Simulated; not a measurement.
# Optical spectrum of CaS (Oldhamite), level by level

Aim: to see which settings the spectrum of CaS (Oldhamite) depends on, and what each costs. The cell comes from an older database entry, whose edges can differ from later determinations, mostly by under a per cent.

Calculated with an electronic-structure code; DFT, PBE, plane-wave PAW, default files, scalar-relativistic, independent-particle optical response without local fields.

The database entry behind the starting cell differs from later determinations by our own check (0.1 to 0.3 % short, probably kX units), so it need not match the best structure at ambient conditions.

In doubt: masses and optical values from hybrid runs of this build are listed as unsure, which bears on optical spectra.

## (1) Starting point

Symmetry: Fm-3m, No. 225, cubic system. Conventional cell: a = 5.686 Å, b = 5.686 Å, c = 5.686 Å, α = 90.00°, β = 90.00°, γ = 90.00°. Nearest to Ca lie 6 S at 2.84 Å. S has 6 Ca at 2.84 Å nearest. Farther neighbours and most contacts between anions are not listed.

## (2) Spectrum

With the density converged, the vertical transitions are summed over the zone.

Input file input.yaml:

```yaml
crystal:
  lattice:
    - [0.0, 2.843, 2.843]
    - [2.843, 0.0, 2.843]
    - [2.843, 2.843, 0.0]
  atoms:
    - { symbol: Ca, position: [0.0, 0.0, 0.0] }
    - { symbol: S, position: [0.5, 0.5, 0.5] }
kpoints:
  mp_grid: { grid: [7, 7, 7] }
scf:
  occupations: { method: fixed }
hamiltonian:
  xc: pbe
  pseudopotentials: { kind: paw }
output:
  optics:
    e_range: [0, 20]
    de: 0.05
    sigma: 0.1
    nscf_kmesh: { grid: [8, 8, 8] }
    bands: { spectra_wanted_up_to: 20 }
```

The run is started by

```
dft run input.yaml --threads 4 --pin off --max-ram 8192MiB --backend cpu --events-out ev --progress --plain --runs-dir out
```

Numbers of over 12 decimals in the logs are rounded to 6 here.

Output:

```text
[...]
Crystal: 2 atoms, lattice volume = 45.958 Å³
Basis set: ecut = 420 eV, 893 PW (Γ)
Bands: 12, of which v1, the nominal top of the filled ones, is band 8 counted from 1 (7 counted from 0)
[...]
Space group: Fm-3m (ITA 225), of the structure as read, at distance tolerance 3.6e-5 Å
k-points: 20 of 343
[...]
preconditioner: auto → none  [insulator: Δε(μ)=2.413 eV  Ē_g=16.329 eV  n_scr=14 (ndim 8)  ℏωp=20.5 eV  f_vac=0.000  ε∞_Penn≈2.6]
[...]
SCF 1 converged in 9 iterations: F = -2723.260443 eV  dr2 = 9.71e-12
[...]
SCF converged after 9 iterations
Free energy (F): -2723.260443 eV
[...]
Fermi energy:    6.018164 eV
[...]
(head of the table of spectra)
# eps_inf(xx yy zz) = 5.459994 5.459994 5.459994
# eps_inf_bands = all
# eps_inf_summed_bands(xx yy zz) = 5.447797 5.447797 5.447797
# eps_inf_completed(xx yy zz) = 5.459994 5.459994 5.459994
# k_sum = mesh_cells
# eps2_relative_error = 0.0012
# eps_inf_relative_error = 0.0037
# f_sum_n_eff(xx yy zz) = 12.106015 12.106015 12.106015 of n_electrons = 16.000000
# f_sum_n_eff_momentum_only(xx yy zz) = 13.207073 13.207073 13.207073
# n_bands = 30
# n_bands_set_by = photon_energy
# valid_up_to_ev = 26.141249
# evaluated_top_ev = 68.950000
# all_electron_strengths = true
# band_completion = completed
# lanczos_steps = 7
# wanted_up_to_ev = 20.000000
# change_inside_cells = 0.0003 (estimated)
```

Wall time 3.3 s (4 threads of Arm Neoverse V2, shared host); peak memory 0.57 GiB; 11 s of CPU time.

This step gave:

| Item | Value |
| --- | --- |
| electronic dielectric constant ε∞, mean over x, y and z (by symmetry where fewer were run) | 5.460 |
| absorption onset, first axis (α over 10⁴ cm⁻¹, or the direct gap if that lies higher) | 3.161 eV |
| main peak of Im epsilon, first axis | 6.243 eV |
| centre of weight of the strongest loss peak in the window | 17.28 eV |
| photocurrent from vertical transitions in a film 500 nm thick on a perfect mirror (two passes), AM1.5G, no front reflection, all carriers collected | 1.161 mA/cm² |
| least direct gap on the mesh | 3.161 eV |
| bands summed | 30 |
| spectra valid up to | 26.14 eV |
| program's estimate of the k-sum error in Im epsilon | 0.12 % |
| electrons in the f-sum | 12.11 |

The Im ε, any direction by photon energy; read off at these points:

| photon energy (eV) | Im ε, any direction |
| --- | --- |
| 2.50 | 0 |
| 3.00 | 0.00862 |
| 3.50 | 2.93 |
| 4.00 | 4.35 |
| 4.50 | 5.64 |
| 5.00 | 6.57 |
| 5.50 | 7.00 |
| 6.00 | 7.54 |
| 6.25 | 8.26 |
| 6.50 | 7.21 |
| 7.00 | 7.33 |
| 7.50 | 7.21 |
| 8.00 | 5.77 |
| 8.50 | 3.62 |
| 9.00 | 3.38 |
| 9.50 | 1.79 |
| 10.00 | 1.33 |
| 10.50 | 1.67 |
| 11.00 | 1.55 |
| 11.35 | 2.45 |
| 11.50 | 2.28 |
| 12.00 | 2.44 |
| 12.50 | 1.55 |
| 13.00 | 0.951 |
| 13.50 | 0.962 |
| 14.00 | 0.867 |
| 14.50 | 0.853 |
| 15.00 | 0.451 |
| 15.50 | 0.610 |
| 16.00 | 0.453 |
| 16.50 | 0.393 |
| 17.00 | 0.573 |
| 17.50 | 0.158 |
| 18.00 | 0.154 |
| 18.50 | 0.204 |
| 19.00 | 0.133 |
| 19.50 | 0.117 |
| 20.00 | 0.105 |

The most distinct maxima of the Im ε, any direction lie at 6.25 and 11.35 eV, the highest at 6.25 eV. 

## (3) Base functional on a coarse mesh, 7×7×7

A hybrid is affordable only on a coarse mesh and without interpolation, so the base functional is run as a yardstick in that way too.

input.yaml, the sections that differ from step 2:

```yaml
kpoints:
  mp_grid: { grid: [5, 5, 5] }
scf:
  occupations: { method: fixed }
  n_extra_bands: 12
output:
  optics:
    e_range: [0, 12]
    de: 0.05
    sigma: 0.2
    nscf_kmesh: { grid: [7, 7, 7] }
    kdotp_interpolation: "off"
    bands: scf
# crystal, hamiltonian: as in step 2
```

Output:

```text
[...]
Crystal: 2 atoms, lattice volume = 45.958 Å³
Basis set: ecut = 420 eV, 893 PW (Γ)
Bands: 20, of which v1, the nominal top of the filled ones, is band 8 counted from 1 (7 counted from 0)
[...]
k-points: 10 of 125
[...]
SCF 1 converged in 10 iterations: F = -2723.258242 eV  dr2 = 7.23e-15
[...]
SCF converged after 10 iterations
Free energy (F): -2723.258242 eV
[...]
Fermi energy:    6.020623 eV
[...]
(head of the table of spectra)
# eps_inf(xx yy zz) = 5.460276 5.460276 5.460276
# eps_inf_bands = summed_by_request
# eps_inf_summed_bands(xx yy zz) = 5.460276 5.460276 5.460276
# k_sum = mesh_points (output.optics.kdotp_interpolation: off)
# eps_inf_relative_error = 0.0100
# f_sum_n_eff(xx yy zz) = 11.655976 11.655976 11.655976 of n_electrons = 16.000000
# f_sum_n_eff_momentum_only(xx yy zz) = 12.539852 12.539852 12.539852
# n_bands = 20
# valid_up_to_ev = 14.220596
# evaluated_top_ev = 57.950000
# all_electron_strengths = true
```

Run time: 0.95 s. Hardware: 4 threads; peak memory 0.26 GiB; 2.5 s of CPU time.

Numbers from this step:

| Property | Result |
| --- | --- |
| least direct gap on the mesh | 3.205 eV |
| bands summed | 20 |
| spectra valid up to | 14.22 eV |
| electrons in the f-sum | 11.66 |

The sum runs over mesh points 0.27 Å⁻¹ apart with no interpolation, so peaks are partly noise of the mesh and static values carry its error.

The runs together. The Im ε by photon energy; read off at these points:

| photon energy (eV) | base run | base functional on a coarse mesh, 7×7×7 |
| --- | --- | --- |
| 2.50 | 0 | 0 |
| 3.00 | 0.00862 | 0.680 |
| 3.50 | 2.93 | 2.00 |
| 4.00 | 4.35 | 5.33 |
| 4.50 | 5.64 | 4.36 |
| 5.00 | 6.57 | 6.47 |
| 5.50 | 7.00 | 6.05 |
| 5.90 | 7.35 | 10.4 |
| 6.00 | 7.54 | 9.81 |
| 6.25 | 8.26 | 6.11 |
| 6.50 | 7.21 | 6.90 |
| 7.00 | 7.33 | 7.71 |
| 7.15 | 7.03 | 8.34 |
| 7.50 | 7.21 | 7.13 |
| 8.00 | 5.77 | 5.27 |
| 8.50 | 3.62 | 4.31 |
| 9.00 | 3.38 | 3.13 |
| 9.50 | 1.79 | 1.97 |
| 10.00 | 1.33 | 1.88 |
| 10.50 | 1.67 | 1.48 |
| 11.00 | 1.55 | 1.51 |
| 11.35 | 2.45 | 2.66 |
| 11.50 | 2.28 | 2.70 |
| 12.00 | 2.44 | 2.01 |
| 12.50 | 1.55 | - |
| 13.00 | 0.951 | - |
| 13.50 | 0.962 | - |
| 14.00 | 0.867 | - |
| 14.50 | 0.853 | - |
| 15.00 | 0.451 | - |
| 15.50 | 0.610 | - |
| 16.00 | 0.453 | - |
| 16.50 | 0.393 | - |
| 17.00 | 0.573 | - |
| 17.50 | 0.158 | - |
| 18.00 | 0.154 | - |
| 18.50 | 0.204 | - |
| 19.00 | 0.133 | - |
| 19.50 | 0.117 | - |
| 20.00 | 0.105 | - |

ε∞ stays at 5.46 and the least direct gap goes from 3.16 to 3.20 eV, in 29 % of the base run's time. The lines are 0.2 eV wide here and 0.1 eV there, which moves peaks by itself. This run lacks the estimate for the higher bands; the summed bands alone gave 5.45 in the other.

## (4) Hybrid HSE06

With a share of exact exchange the empty bands move up; the electron-hole attraction is still left out at this level.

This step: DFT, HSE06, plane-wave PAW, default files, scalar-relativistic, independent-particle optical response without local fields.

input.yaml: that of step 3 with these lines changed.

```diff
@@ -14,3 +14,3 @@
 hamiltonian:
-  xc: pbe
+  xc: hse06
   pseudopotentials: { kind: paw }
@@ -22,3 +22,2 @@
     nscf_kmesh: { grid: [7, 7, 7] }
-    kdotp_interpolation: "off"
     bands: scf
```

Output:

```text
[...]
Crystal: 2 atoms, lattice volume = 45.958 Å³
Basis set: ecut = 420 eV, 893 PW (Γ)
Bands: 20, of which v1, the nominal top of the filled ones, is band 8 counted from 1 (7 counted from 0)
[...]
k-points: 10 of 125
[...]
SCF 3 converged in 5 iterations: F = -2724.800944 eV  dr2 = 1.36e-12
[...]
SCF 4 converged in 3 iterations: F = -2724.800944 eV  dr2 = 1.24e-12
[...]
Free energy (F): -2724.800944 eV
[...]
Fermi energy:    5.389720 eV
[...]
(head of the table of spectra)
# eps_inf(xx yy zz) = 4.409654 4.409654 4.409654
# eps_inf_bands = summed_by_request
# eps_inf_summed_bands(xx yy zz) = 4.409654 4.409654 4.409654
# k_sum = mesh_points (a hybrid's exchange is known at the k-points alone)
# f_sum_n_eff(xx yy zz) = 13.123659 13.123659 13.123659 of n_electrons = 16.000000
# f_sum_n_eff_momentum_only(xx yy zz) = 11.051772 11.051772 11.051772
# n_bands = 20
# valid_up_to_ev = 12.282763
# evaluated_top_ev = 62.750000
# all_electron_strengths = true
```

Run time: 2 min. Hardware: 4 threads; peak memory 0.74 GiB.

Numbers from this step:

| Quantity | Value |
| --- | --- |
| electronic dielectric constant ε∞, mean over x, y and z (by symmetry where fewer were run) | 4.410 |
| least direct gap on the mesh | 4.358 eV |
| spectra valid up to | 12.28 eV |
| electrons in the f-sum | 13.12 |

The sum runs over mesh points 0.27 Å⁻¹ apart with no interpolation, so peaks are partly noise of the mesh and static values carry its error.

The Im ε has structure finer than the step of the table below, so its rows give means over 0.25 eV, whole bins alone (the curve runs from 0 to 12 eV). Peaks (eV: height): yardstick 5.150: 7.05, 5.900: 10.4, 7.150: 8.34, 8.650: 4.92, 11.450: 2.71; hybrid HSE06 5.550: 4.65, 6.150: 6.02, 7.150: 9.34, 8.000: 5.68, 8.700: 9.02, 10.150: 4.41, 10.900: 4.09.

The runs together. Table of Im ε by photon energy; means over each step:

| photon energy (eV) | yardstick | hybrid HSE06 |
| --- | --- | --- |
| 2.50 | 8.5e-5 | 0 |
| 2.75 | 0.0314 | 0 |
| 3.00 | 0.774 | 0 |
| 3.25 | 1.93 | 0 |
| 3.50 | 2.06 | 0 |
| 3.75 | 3.79 | 9.2e-4 |
| 4.00 | 5.25 | 0.115 |
| 4.25 | 5.30 | 1.07 |
| 4.50 | 4.61 | 1.40 |
| 4.75 | 5.68 | 1.81 |
| 5.00 | 6.52 | 3.55 |
| 5.25 | 6.37 | 4.29 |
| 5.50 | 6.30 | 4.46 |
| 5.75 | 9.38 | 3.78 |
| 6.00 | 9.45 | 5.14 |
| 6.25 | 6.53 | 5.82 |
| 6.50 | 6.59 | 5.58 |
| 6.75 | 5.48 | 4.52 |
| 7.00 | 7.56 | 7.78 |
| 7.25 | 8.04 | 9.17 |
| 7.50 | 7.26 | 7.15 |
| 7.75 | 7.25 | 4.44 |
| 8.00 | 5.28 | 5.40 |
| 8.25 | 3.38 | 4.85 |
| 8.50 | 4.25 | 7.41 |
| 8.75 | 4.42 | 8.46 |
| 9.00 | 3.09 | 5.70 |
| 9.25 | 2.11 | 5.41 |
| 9.50 | 1.88 | 5.13 |
| 9.75 | 1.02 | 3.68 |
| 10.00 | 1.75 | 3.79 |
| 10.25 | 1.63 | 4.02 |
| 10.50 | 1.49 | 2.19 |
| 10.75 | 1.49 | 2.77 |
| 11.00 | 1.57 | 3.40 |
| 11.25 | 2.31 | 1.20 |
| 11.50 | 2.70 | 1.15 |
| 11.75 | 2.42 | 1.53 |

Against “base functional on a coarse mesh, 7×7×7”: ε∞ goes from 5.46 to 4.41 and the least direct gap goes from 3.20 to 4.36 eV, at 124 times that run's time.

## (5) Functional LDA

Another local or semilocal functional on the same cell shows how much of the result is the choice of functional.

This step: DFT, LDA, plane-wave PAW, default files, scalar-relativistic, independent-particle optical response without local fields.

Input file input.yaml:

```yaml
crystal:
  lattice:
    - [0.0, 2.843, 2.843]
    - [2.843, 0.0, 2.843]
    - [2.843, 2.843, 0.0]
  atoms:
    - { symbol: Ca, position: [0.0, 0.0, 0.0] }
    - { symbol: S, position: [0.5, 0.5, 0.5] }
kpoints:
  mp_grid: { grid: [7, 7, 7] }
scf:
  occupations: { method: fixed }
hamiltonian:
  xc: lda
  pseudopotentials: { kind: paw }
output:
  optics:
    e_range: [0, 20]
    de: 0.05
    sigma: 0.1
    nscf_kmesh: { grid: [8, 8, 8] }
    bands: { spectra_wanted_up_to: 20 }
```

Output:

```text
[...]
Crystal: 2 atoms, lattice volume = 45.958 Å³
Basis set: ecut = 420 eV, 893 PW (Γ)
Bands: 12, of which v1, the nominal top of the filled ones, is band 8 counted from 1 (7 counted from 0)
[...]
k-points: 20 of 343
[...]
SCF 1 converged in 8 iterations: F = -2646.663537 eV  dr2 = 7.27e-13
[...]
SCF converged after 8 iterations
Free energy (F): -2646.663537 eV
[...]
Fermi energy:    5.789105 eV
[...]
(head of the table of spectra)
# eps_inf(xx yy zz) = 5.776524 5.776524 5.776524
# eps_inf_bands = all
# eps_inf_summed_bands(xx yy zz) = 5.764183 5.764183 5.764183
# eps_inf_completed(xx yy zz) = 5.776524 5.776524 5.776524
# k_sum = mesh_cells
# eps2_relative_error = 0.0013
# eps_inf_relative_error = 0.0037
# f_sum_n_eff(xx yy zz) = 12.077630 12.077630 12.077630 of n_electrons = 16.000000
# f_sum_n_eff_momentum_only(xx yy zz) = 13.269210 13.269210 13.269210
# n_bands = 30
# n_bands_set_by = photon_energy
# valid_up_to_ev = 25.910509
# evaluated_top_ev = 68.300000
# all_electron_strengths = true
# band_completion = completed
# lanczos_steps = 7
# wanted_up_to_ev = 20.000000
# change_inside_cells = 0.0003 (estimated)
```

Wall time 3.6 s (4 threads); peak memory 0.56 GiB.

Read-outs, printed or worked out from the files:

| Quantity | Value |
| --- | --- |
| electronic dielectric constant ε∞, mean over x, y and z (by symmetry where fewer were run) | 5.777 |
| absorption onset, first axis (α over 10⁴ cm⁻¹, or the direct gap if that lies higher) | 2.965 eV |
| main peak of Im epsilon, first axis | 6.079 eV |
| centre of weight of the strongest loss peak in the window | 17.21 eV |
| photocurrent from vertical transitions in a film 500 nm thick on a perfect mirror (two passes), AM1.5G, no front reflection, all carriers collected | 2.052 mA/cm² |
| least direct gap on the mesh | 2.965 eV |
| bands summed | 30 |
| spectra valid up to | 25.91 eV |
| program's estimate of the k-sum error in Im epsilon | 0.13 % |
| electrons in the f-sum | 12.08 |

The runs together. Im ε against photon energy; read off at these points:

| photon energy (eV) | base run | functional LDA |
| --- | --- | --- |
| 2.50 | 0 | 0 |
| 3.00 | 0.00862 | 0.991 |
| 3.50 | 2.93 | 3.74 |
| 4.00 | 4.35 | 5.77 |
| 4.50 | 5.64 | 6.06 |
| 5.00 | 6.57 | 7.00 |
| 5.50 | 7.00 | 7.30 |
| 6.00 | 7.54 | 8.32 |
| 6.10 | 7.89 | 8.47 |
| 6.25 | 8.26 | 7.81 |
| 6.50 | 7.21 | 7.22 |
| 7.00 | 7.33 | 7.17 |
| 7.50 | 7.21 | 7.08 |
| 8.00 | 5.77 | 5.14 |
| 8.50 | 3.62 | 3.56 |
| 9.00 | 3.38 | 3.01 |
| 9.50 | 1.79 | 1.46 |
| 10.00 | 1.33 | 1.52 |
| 10.50 | 1.67 | 1.59 |
| 11.00 | 1.55 | 1.64 |
| 11.35 | 2.45 | 2.30 |
| 11.50 | 2.28 | 2.34 |
| 12.00 | 2.44 | 2.12 |
| 12.50 | 1.55 | 1.30 |
| 13.00 | 0.951 | 0.899 |
| 13.50 | 0.962 | 0.860 |
| 14.00 | 0.867 | 0.861 |
| 14.50 | 0.853 | 0.785 |
| 15.00 | 0.451 | 0.477 |
| 15.50 | 0.610 | 0.598 |
| 16.00 | 0.453 | 0.419 |
| 16.50 | 0.393 | 0.451 |
| 17.00 | 0.573 | 0.490 |
| 17.50 | 0.158 | 0.162 |
| 18.00 | 0.154 | 0.161 |
| 18.50 | 0.204 | 0.225 |
| 19.00 | 0.133 | 0.118 |
| 19.50 | 0.117 | 0.118 |
| 20.00 | 0.105 | 0.105 |

ε∞ goes from 5.46 to 5.78, the least direct gap goes from 3.16 to 2.96 eV, the onset goes from 3.16 to 2.96 eV and the main peak goes from 6.24 to 6.08 eV, at about the same cost.

## (6) Runs side by side

Times are for 4 threads of Arm Neoverse V2, shared host. Results by setting:

| no. | run | electronic dielectric constant ε∞, mean over x, y and z (by symmetry where fewer were run) | least direct gap on the mesh (eV) | time | memory (GiB) |
| --- | --- | --- | --- | --- | --- |
| 1 | spectrum | 5.460 | 3.161 | 3.3 s | 0.57 |
| 2 | base functional on a coarse mesh, 7×7×7 (k not converged) | 5.460 | 3.205 | 0.95 s | 0.26 |
| 3 | hybrid HSE06 (k not converged) | 4.410 | 4.358 | 2 min | 0.74 |
| 4 | functional LDA | 5.777 | 2.965 | 3.6 s | 0.56 |

## (7) Results

```yaml
electronic_dielectric_constant_eps_infinity_mean_over_x_y_and_z_by_symmetry_where_fewer_were_run_independent_particles: 5.46
absorption_onset_first_axis_alpha_over_1e4_cm_minus1_or_the_direct_gap_if_that_lies_higher: 3.16 eV
main_peak_of_im_epsilon_first_axis: 6.24 eV
centre_of_weight_of_the_strongest_loss_peak_in_the_window_first_axis: 17.3 eV
photocurrent_from_vertical_transitions_in_a_film_500_nm_thick_on_a_perfect_mirror_two_passes_am1p5g_no_front_reflection_all_carriers_collected: 1.16 mA/cm²
```

In words: ε∞ moves most in “hybrid HSE06, against base functional on a coarse mesh, 7×7×7” (-19 %) and “functional LDA” (+6 %). Lines 0.1 eV wide carry a tail of absorption under the direct gap, past the threshold already at 3.10 eV. Across the runs of step 6 the electronic dielectric constant ε∞, mean over x, y and z (by symmetry where fewer were run) runs from 4.41 (hybrid HSE06 (k not converged)) to 5.78 (functional LDA), while the wall time spans a factor of 124. Excitons and phonon-assisted transitions are missing, and so are local fields; PBE gaps are as a rule too small, which pulls the onset down and ε∞ up. In the base run ε includes the program's bounded estimate of what the bands above those summed add.

[Logs are printed without paths, hosts, clocks, repeated set-up lines and the standing remarks that a program may print on its own settings, such as how far it seeks lower states.]

[Hosts, paths, dates, database ids (printed as entryN), source tags and the programs' standing remarks are cut or masked in the printed files.]
